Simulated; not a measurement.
## ZnSe (Stilleite, F-43m): energy less the reference against volume, fitted and tested on a withheld row

System: ZnSe (Stilleite, F-43m), 1 Zn and 1 Se in the cell. From the study “ZnSe (Stilleite, F-43m): zone-centre modes under pressure”.

Method: DFT LDA, scalar-relativistic, plane waves, PAW; PAW set soft_1. Settings shared by all rows: cutoff 420 eV. The PAW files were made for PBE; the program adapts parts of them to the functional of the run, but their partial waves stay those of PBE, an approximation that was not tested in this session. Only the zone centre was solved, so an instability at another wavevector cannot show here.

Each row is one cell with its response, relaxed at fixed volume as far as symmetry leaves anything free; energies are extrapolated to zero smearing, and E0 is that at rest; shape and atoms are relaxed in each cell where symmetry leaves them free.

Results; the value marked ? is withheld:

| volume (Å³/atom) | energy less the reference (meV/atom) |
| --- | --- |
| 19.413 | ? |
| 19.845 | 36.00 |
| 20.276 | 19.46 |
| 20.707 | 8.32 |
| 21.139 | 2.00 |
| 21.355 | 0.49 |
| 21.57 | 0.00 |
| 22.002 | 1.86 |
| 22.433 | 7.19 |
| 22.864 | 15.61 |

**Question.** Choose a law, fit it, and give the withheld energy less the reference (volume = 19.413 Å³/atom).

**Law.** Energy against volume follows the Birch–Murnaghan form, which is a polynomial in the Eulerian strain: third order, a cubic in t = (V/21.355)^(−2/3) − 1. In symbols, E = c0 + c1 t + c2 t² + c3 t³, with energy less the reference in meV/atom.

**Fit.** Least squares on 9 rows gives c0 = 0.4847, c1 = 146.695, c2 = 11067.9 and c3 = 3003.45.

| volume (Å³/atom) | t | computed | fit | computed − fit |
| --- | --- | --- | --- | --- |
| 19.845 | 0.050104 | 36.00 | 35.997 | 0.003 |
| 20.276 | 0.03517 | 19.46 | 19.464 | -0.004 |
| 20.707 | 0.020755 | 8.32 | 8.324 | -0.004 |
| 21.139 | 0.0068005 | 2.00 | 1.995 | 0.005 |
| 21.355 | 0 | 0.49 | 0.485 | 0.005 |
| 21.57 | -0.0066561 | 0.00 | -0.002 | 0.002 |
| 22.002 | -0.019702 | 1.86 | 1.868 | -0.008 |
| 22.433 | -0.032298 | 7.19 | 7.191 | -0.001 |
| 22.864 | -0.044498 | 15.61 | 15.608 | 0.002 |

The slope vanishes at t = -0.006645, so the minimum lies at V = 21.355 × (1 + t)^(−3/2) = 21.57 Å³/atom. There B = V d²E/dV² = (4/9)(1 + t)² (d²E/dt²) / V = 71.7 GPa.

**Prediction.** At volume = 19.413 Å³/atom, t = 0.065626, so the law predicts 58.627 meV/atom. The computed value is 58.59 meV/atom, 0.037 below the prediction. The row lies beyond the fitted rows, so this is an extrapolation. The miss is 8.6 times the rms residual of the fit, 0.004.

Wall times in the study that this comes from, which may hold more runs than are used here (LDA, ZnSe, 2 atoms, cutoff 420 eV), all on 4 threads of Intel Xeon at 2.70GHz, shared host:

| run | k-mesh | runs | wall time |
| --- | --- | --- | --- |
| cell relaxation | 8×8×8 | 1 | 7 s |
| cell relaxation | 12×12×12 | 1 | 4.6 s |
| DFPT phonons and Raman tensors | 12×12×12 | 1 | 4.9 min |
| SCF | 12×12×12 | 9 | 1.8 to 2.7 s each |
| DFPT phonons | 12×12×12 | 9 | 50 to 65 s each |

[Hosts, paths, dates, database ids (printed as entryN), source tags and the programs' standing remarks are cut or masked in the printed files.]
